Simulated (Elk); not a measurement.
# Magnetic state of TiClO from several starts, part 2 of 2

A self-consistent run ends on one state, which hangs on the start. Several orders of TiClO are started in Elk and their energies compared.

Elk 11.2.3 (patched build); PBE with U = 3.00 eV on Ti d; all-electron APW+lo, Dirac cores, scalar-relativistic bands.

So far. Step 2 (Order 1, typed as ferro ++): After 22 cycles the largest moment stands at 0.820 μB.

The database entry behind the starting cell differs from later determinations by our own check (old inner coordinates), so it need not match the best structure at ambient conditions.

## Step 3: Start 2: antiferro +-

Another pattern of signs weighs the neighbour shells otherwise.

Input file elk.in:

```
tasks
  0

xctype
  20

rgkmax
  7.0

nempty
  8

swidth
  0.003675

reducebf
  0.6

epsengy
  1e-05

maxscl
  100

lmaxi
  3

spinpol
  .true.

sppath
  './'

avec
  6.38727430124 0.00000000000 0.00000000000
  0.00000000000 7.16206201233 0.00000000000
  0.00000000000 0.00000000000 15.17450078074

atoms
  3
  'Ti.in'
  2
  0.0000000000 0.5000000000 0.1220000000   0.000000 0.000000 -0.100000
  0.5000000000 0.0000000000 0.8780000000   0.000000 0.000000 0.100000
  'Cl.in'
  2
  0.5000000000 0.5000000000 0.3200000000   0.000000 0.000000 0.000000
  0.0000000000 0.0000000000 0.6800000000   0.000000 0.000000 0.000000
  'O.in'
  2
  0.5000000000 0.5000000000 0.9350000000   0.000000 0.000000 0.000000
  0.0000000000 0.0000000000 0.0650000000   0.000000 0.000000 0.000000

ngridk
  8 6 4

dft+u
  1 1
  1 2 0.110248 0.000000
```

Run with:

```sh
OMP_NUM_THREADS=4 elk
```

Numbers of over 12 decimals in the logs are rounded to 6 here.

What it wrote:

```text
Warning(init1): few empty states an atom for a second variation :    8.000000000
 they are its basis, with spin, DFT+U, afieldc (12 by default), in Hartree-Fock and RDMFT; 30 and more for pressures
Warning(gndstate): forces or DFT+U at lmaxo under 8 : 6
  [figures from our tests cut]: type lmaxo 8 and lmaxapw 10

--- INFO.OUT ---
┌─────────────────────────┐
│ Elk code version 11.2.3 │
└─────────────────────────┘

All units are atomic (Hartree, Bohr, etc.)

┌─────────────────────────────────────────────────┐
│ Ground-state run starting from atomic densities │
└─────────────────────────────────────────────────┘

Lattice vectors :
   6.387274301       0.000000000       0.000000000
   0.000000000       7.162062012       0.000000000
   0.000000000       0.000000000       15.17450078

Species : 1 (Ti)
 parameters loaded from : Ti.in
 name : titanium
 nuclear charge    :   -22.00000000
 electronic charge :    22.00000000
 atomic mass :    87256.20317
 muffin-tin radius :    2.076576050
 number of radial points in muffin-tin :    993
 inner part over the whole radius :   0.9949150235E-02
 number on inner part of muffin-tin    :    696
 approximate nuclear radius :   0.6805665174E-04
 number of mesh points to nuclear radius :    328
 atomic positions (lattice), magnetic fields (Cartesian) :
  1 :   0.25000000  0.25000000  0.12200000    0.00000000  0.00000000 -0.10000000
  2 :  -0.25000000 -0.25000000 -0.12200000    0.00000000  0.00000000  0.10000000

Species : 2 (Cl)
 parameters loaded from : Cl.in
 name : chlorine
 nuclear charge    :   -17.00000000
 electronic charge :    17.00000000
 atomic mass :    64626.86550
 muffin-tin radius :    2.200000000
 number of radial points in muffin-tin :    793
 inner part over the whole radius :   0.9992010025E-02
 number on inner part of muffin-tin    :    555
 approximate nuclear radius :   0.6305718926E-04
 number of mesh points to nuclear radius :    253
 atomic positions (lattice), magnetic fields (Cartesian) :
  1 :  -0.25000000  0.25000000  0.32000000    0.00000000  0.00000000  0.00000000
  2 :   0.25000000 -0.25000000 -0.32000000    0.00000000  0.00000000  0.00000000

Species : 3 (O)
 parameters loaded from : O.in
 name : oxygen
 nuclear charge    :   -8.000000000
 electronic charge :    8.000000000
 atomic mass :    29165.12205
 muffin-tin radius :    1.557432038
 number of radial points in muffin-tin :    593
 inner part over the whole radius :   0.9917619975E-02
 number on inner part of muffin-tin    :    406
 approximate nuclear radius :   0.5115538663E-04
 number of mesh points to nuclear radius :    175
 atomic positions (lattice), magnetic fields (Cartesian) :
  1 :  -0.25000000  0.25000000 -0.06500000    0.00000000  0.00000000  0.00000000
  2 :   0.25000000 -0.25000000  0.06500000    0.00000000  0.00000000  0.00000000

Total number of atoms per unit cell :    6
Total muffin-tin volume :    195.8698712
 ratio of muffin-tin to unit cell volume :   0.2821626861

Spin treatment :
 spin-polarised
 global magnetic field (Cartesian) :    0.000000000       0.000000000       0.000000000
 collinear magnetisation in z-direction

Number of Bravais lattice symmetries :    8
Number of crystal symmetries         :    8
Crystal has inversion symmetry
Real symmetric eigensolver will be used

k-point grid :      8     6     4
k-point offset :    0.000000000       0.000000000       0.000000000
k-point set is reduced with full crystal symmetry group
Total number of k-points :       60

Muffin-tin radius times maximum |G+k| :    7.000000000
 using average radius
Maximum |G+k| for APW functions       :    3.599583628
Maximum (1/2)|G+k|²                   :    6.478501148
Maximum |G| for potential and density :    12.00000000
Constant for pseudocharge density :    7
 order of it for each species :   14  14  14
 order of it for pair densities of each species (exact exchange by exxq0 0: 14) :   11  13   5
Radial integration step length :    1

G-vector grid sizes :     25    28    60
Number of G-vectors :    20271

Maximum angular momentum used for
 APW functions            :    8
 outer part of muffin-tin :    6
 inner part of muffin-tin :    3

Number of empty states         :     48
Total number of valence states :    148
Total number of core states    :     44

Third-order local-orbitals added for an l without core states : T
Total number of local-orbitals :     62

Exchange-correlation functional :     20     0     0
 Perdew-Burke-Ernzerhof, Phys. Rev. Lett. 77, 3865 (1996)
 gradient requirement :    1
 generalised gradient approximation (GGA)

DFT+U calculation
 fully localised limit (FLL)
 see Phys. Rev. B 52, R5467 (1995)
 species : 1 (Ti), l = 2, U =   0.11024800, J =   0.00000000

Smearing type :    3
 Fermi-Dirac
Smearing width :   0.3675000000E-02
Effective electronic temperature (K) :    1160.473216

Mixing type :    3
 Broyden mixing, J. Phys. A: Math. Gen. 17, L317 (1984)

Kohn-Sham potential initialised from atomic data

┌──────────────────────────────┐
│ Self-consistent loop started │
└──────────────────────────────┘

┌─────────────────┐
│ Loop number : 1 │
└─────────────────┘

Energies :
 Fermi                       :     0.94750499427923E-01
 sum of occupied eigenvalues :     -1610.5795429905
 electron kinetic            :      2801.7060994875
 core electron kinetic       :      2593.1526911771
 Coulomb                     :     -5426.3515386655
 Coulomb potential           :     -4196.6094487755
 nuclear-nuclear             :     -362.28378576291
 electron-nuclear            :     -5941.7797524346
 Hartree                     :      877.71199953196
 Madelung                    :     -3328.0468142778
 xc potential                :     -215.61778601863
 xc effective B-field        :    -0.33209535610556E-01
 external B-field            :      0.000000
 exchange                    :     -154.47147242166
 correlation                 :     -3.788854
 DFT+U                       :     0.28621774118297E-01
 electron entropic           :    -0.54971907110060E-02
 total energy                :     -2782.8826406119
 (external B-field energy excluded from total)

Density of states at Fermi energy :    129.9872758
 (states/Hartree/unit cell)

Estimated indirect band gap :   0.3509434892E-03
 from k-point 30 to k-point 14
Estimated direct band gap   :   0.1153230973E-02
 at k-point 50

Charges :
 core                        :    44.00000000
 valence                     :    50.00000000
 interstitial                :    8.681364379
 muffin-tins (core leakage)
  species : 1 (Ti)
   atom 1                    :    19.36863414     ( -0.1889823800E-06)
   atom 2                    :    19.36863414     ( -0.1889823800E-06)
  species : 2 (Cl)
   atom 1                    :    15.67443099     (  0.1504253681E-04)
   atom 2                    :    15.67443099     (  0.1504253681E-04)
  species : 3 (O)
   atom 1                    :    7.616252683     ( -0.8658617245E-07)
   atom 2                    :    7.616252683     ( -0.8658617245E-07)
 total in muffin-tins        :    85.31863562
 total calculated charge     :    93.99973062
 total charge                :    94.00000000
 error                       :   0.2693819991E-03

Moments :
 interstitial                :  -0.2761880818E-16
 muffin-tins
  species : 1 (Ti)
   atom 1                    :   0.7256389545
   atom 2                    :  -0.7256389545
  species : 2 (Cl)
   atom 1                    :  -0.1336498515E-01
   atom 2                    :   0.1336498515E-01
  species : 3 (O)
   atom 1                    :   0.1727019481E-01
   atom 2                    :  -0.1727019481E-01
 total in muffin-tins        :    0.000000000
 total moment                :  -0.2761880818E-16

[... earlier loops left out ...]

┌──────────────────┐
│ Loop number : 24 │
└──────────────────┘

Energies :
 Fermi                       :     0.202304
 sum of occupied eigenvalues :     -1599.1116844952
 electron kinetic            :      2802.6502307047
 core electron kinetic       :      2592.3917518066
 Coulomb                     :     -5426.0747980824
 Coulomb potential           :     -4197.2946683795
 nuclear-nuclear             :     -362.28378576291
 electron-nuclear            :     -5940.4220384218
 Hartree                     :      876.63102610236
 Madelung                    :     -3327.4274638926
 xc potential                :     -204.39532935518
 xc effective B-field        :    -0.71917459978425E-01
 external B-field            :      0.000000
 exchange                    :     -154.22354071351
 correlation                 :     -3.791940
 DFT+U                       :     0.76261223993082E-01
 electron entropic           :    -0.36516942454554E-04
 total energy                :     -2781.3638230058
 (external B-field energy excluded from total)

Density of states at Fermi energy :   0.3375847359
 (states/Hartree/unit cell)

Estimated indirect band gap :   0.4600338414E-01
 from k-point 30 to k-point 41
Estimated direct band gap   :   0.5396640877E-01
 at k-point 44

Charges :
 core                        :    44.00000000
 valence                     :    50.00000000
 interstitial                :    9.010267691
 muffin-tins (core leakage)
  species : 1 (Ti)
   atom 1                    :    19.64688067     ( -0.1895846022E-06)
   atom 2                    :    19.64688067     ( -0.1895846022E-06)
  species : 2 (Cl)
   atom 1                    :    15.76864055     (  0.1530738010E-04)
   atom 2                    :    15.76864055     (  0.1530738010E-04)
  species : 3 (O)
   atom 1                    :    7.079344933     ( -0.8039535437E-07)
   atom 2                    :    7.079344933     ( -0.8039535437E-07)
 total in muffin-tins        :    84.98973231
 total calculated charge     :    93.99988891
 total charge                :    94.00000000
 error                       :   0.1110862373E-03

Moments :
 interstitial                :  -0.2455243124E-16
 muffin-tins
  species : 1 (Ti)
   atom 1                    :   0.8137983716
   atom 2                    :  -0.8137983716
  species : 2 (Cl)
   atom 1                    :   0.1434157703E-01
   atom 2                    :  -0.1434157703E-01
  species : 3 (O)
   atom 1                    :   0.2981966126E-01
   atom 2                    :  -0.2981966126E-01
 total in muffin-tins        :    0.000000000
 total moment                :  -0.2455243124E-16

┌──────────────────────────────┐
│ Self-consistent loop stopped │
└──────────────────────────────┘

Warning : forces or DFT+U at lmaxo under 8 : 6

Wrote STATE.OUT
```

Wall time 8.8 min (4 threads of Arm Neoverse V1, shared host); peak memory 0.52 GiB.

Spin moment in the muffin-tin sphere by atom:

| atom | spin moment in the muffin-tin sphere (μB) |
| --- | --- |
| Ti1 | 0.814 |
| Ti2 | -0.814 |
| Cl3 | 0.014 |
| Cl4 | -0.014 |
| O5 | 0.030 |
| O6 | -0.030 |

This step gave:

- density of states at the Fermi level: 0.01241 states/eV/cell
- moment between the spheres: 0 μB
- magnetization: 0 μB
- final state: antiferromagnetic

It lies 1.08 meV a seeded atom under the first start, and its largest moment is 0.814 μB against 0.820 μB.

## Step 4: Order 3, typed as no spin polarisation

This run holds no moments, which gives a state to set the others against.

Edit elk.in of step 3 so:

```diff
@@ -15,5 +15,2 @@
 
-reducebf
-  0.6
-
 epsengy
@@ -26,5 +23,2 @@
   3
-
-spinpol
-  .true.
 
@@ -42,4 +36,4 @@
   2
-  0.0000000000 0.5000000000 0.1220000000   0.000000 0.000000 -0.100000
-  0.5000000000 0.0000000000 0.8780000000   0.000000 0.000000 0.100000
+  0.0000000000 0.5000000000 0.1220000000   0.000000 0.000000 0.000000
+  0.5000000000 0.0000000000 0.8780000000   0.000000 0.000000 0.000000
   'Cl.in'
```

Run with:

```sh
OMP_NUM_THREADS=4 elk
```

What it wrote:

```text
Warning(init1): few empty states an atom for a second variation :    8.000000000
 they are its basis, with spin, DFT+U, afieldc (12 by default), in Hartree-Fock and RDMFT; 30 and more for pressures
Warning(gndstate): forces or DFT+U at lmaxo under 8 : 6
  [figures from our tests cut]: type lmaxo 8 and lmaxapw 10

--- INFO.OUT ---
┌─────────────────────────┐
│ Elk code version 11.2.3 │
└─────────────────────────┘

All units are atomic (Hartree, Bohr, etc.)

┌─────────────────────────────────────────────────┐
[...]
atom 1                    :    15.75980025     (  0.1526789900E-04)
   atom 2                    :    15.75980025     (  0.1526789900E-04)
  species : 3 (O)
   atom 1                    :    7.069727704     ( -0.8063452173E-07)
   atom 2                    :    7.069727704     ( -0.8063452173E-07)
 total in muffin-tins        :    84.89217506
 total calculated charge     :    93.99988069
 total charge                :    94.00000000
 error                       :   0.1193130747E-03

┌──────────────────────────────┐
│ Self-consistent loop stopped │
└──────────────────────────────┘

Warning : forces or DFT+U at lmaxo under 8 : 6

Wrote STATE.OUT

[key lines of the parts left out:]
total energy                :     -2781.3300141818
```

It took 3.3 min on 4 threads; peak memory 0.35 GiB; 13 min of CPU time.

This step gave:

```
density of states at the Fermi level : 3.872 states/eV/cell
final state                          : non-magnetic (no spin polarisation)
```

It lies 459 meV a seeded atom over the first start.

## Step 5: Ranking

These are free energies at a smearing of 0.1 eV, so its entropy term is in the differences. They are divided by the number of seeded atoms, so that cells of unlike size compare.

Orders:

| start | final state | typed order kept | energy over the lowest (meV a seeded atom) | largest sphere moment (μB) | net moment (μB a primitive cell) | DOS at the Fermi level (states/eV a primitive cell) | mesh matched | CPU time (s) |
| --- | --- | --- | --- | --- | --- | --- | --- | --- |
| ferro ++ | ferromagnetic | yes | 1.085 | 0.8196 | 2 | 0.01969 | yes | 1921 |
| antiferro +- | antiferromagnetic | yes | 0 | 0.8138 | 0 | 0.01241 | yes | 2079 |
| no spin polarisation | non-magnetic | - | 460 | 0 | 0 | 3.872 | yes | 788.2 |

## Step 6: What came out

| Item | Value |
| --- | --- |
| lowest state found | antiferromagnetic (typed antiferro +-) |
| largest site moment | 0.814 μB |
| next state | ferromagnetic, 1.08 meV a seeded atom higher |
| run without spin seeds, over the lowest | 460 meV a seeded atom |

In words: The lowest state found is antiferromagnetic, reached from the start antiferro +-, with moments up to 0.814 μB. The two lowest states lie so close that the mesh, the functional or spin–orbit coupling could swap them. Under a U a spinless open shell is left with part-filled orbitals, which the U penalises, so its energy is no clean measure of what the moments gain. Only 3 starts are shown; other collinear patterns, canted and longer-period orders are not. With a GGA and lmaxo under 10 this build's totals carry angular errors that reach some ten meV an atom in oxides, so smaller differences are in doubt. Under a U a part-filled d shell can order its orbitals; no such lower state was searched for, and the cell's symmetry can forbid it.

[Logs and program files are shortened in this print: banners, set-up blocks, solver, clock and traceback lines can be left out without a mark of their own.]

[Logs are printed without paths, hosts, clocks, repeated set-up lines and the standing remarks that a program may print on its own settings, such as how far it seeks lower states.]

[Hosts, paths, dates, database ids (printed as entryN), source tags and the programs' standing remarks are cut or masked in the printed files.]

[Where a cell is said to come from a database of computed structures, the database is the Materials Project.]
